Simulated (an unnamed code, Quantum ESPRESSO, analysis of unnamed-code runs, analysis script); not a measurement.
Some values are withheld and marked by numbers in brackets.

N_Al in AlN (P6_3mc): levels and formation energies (Quantum ESPRESSO). The cell holds 72 atoms: 35 Al and 37 N. Its edges and angles: a = 9.345 Å, b = 9.345 Å, c = 9.978 Å, α = 90.0°, β = 90.0°, γ = 120.0°. It derives from AlN (space group P6_3mc). Nearest the centre at fractional (0.444, 0.556, 0.500): N34 at 0.65 Å, N11 at 1.88 Å, N43 at 1.99 Å, N35 at 2.06 Å, N40 at 2.42 Å, Al66 at 3.05 Å, Al33 at 3.07 Å, Al58 at 3.08 Å. The cell carries charge −1. The calculation used Quantum ESPRESSO plane-wave DFT, PBEsol, GBRV 1.5 PBEsol potentials; relaxation of all atoms of a defect supercell at fixed charge in a uniform background (and 2 further levels or steps) in Quantum ESPRESSO 7.5 and analysis script, with k points one point (1/4, 1/4, 1/4), cutoff 544.228 eV, 150 bands, potential files Al: al_pbesol_v1.uspp.F.UPF, N: n_pbesol_v1.2.uspp.F.UPF, valence Al: 3.0, N: 5.0 e, potential kinds Al: us, N: us, pp set GBRV 1.5 PBEsol, ecut scale 0.9, cell from relaxed with Quantum ESPRESSO at this level in an earlier run in one of its runs. The gap of the host is [1], the level (0/minus 1) is 2.00 eV above the valence top and the level (minus 1/minus 2) is 3.61 eV above the valence top. The formation energy at charge 0, Fermi level at the valence top, the exchanged atoms from their elements is 9.82 eV and the formation energy at charge minus 1, Fermi level at the valence top, the exchanged atoms from their elements is 11.82 eV. The formation energy at charge minus 2, Fermi level at the valence top, the exchanged atoms from their elements is 15.42 eV. It took 3 runs, 19 min in all on 4 MPI ranks of Intel Xeon Platinum 8259CL at 2.50GHz (Skylake/Cascade Lake), shared host (the runs of this entry). The cell carries charge −1 in a uniform background. The program's warnings: the system is metallic, specify occupations. What this leaves open: one k-point off the zone centre stands for the whole zone; the host was not tested for a distortion of lower energy; PBEsol makes the gap too small and tends to spread out bound carriers.

Fill in the bracketed values.

[1] gap of the host (AlN): 4.08 eV. With Quantum ESPRESSO, N_Al has (0/−1) at 2.00 and (−1/−2) at 3.61 eV above the valence top, in a gap of 4.08 eV (charges −2 to 0 were run).

[Hosts, paths, dates, database ids (printed as entryN), source tags and the programs' standing remarks are cut or masked in the printed files.]
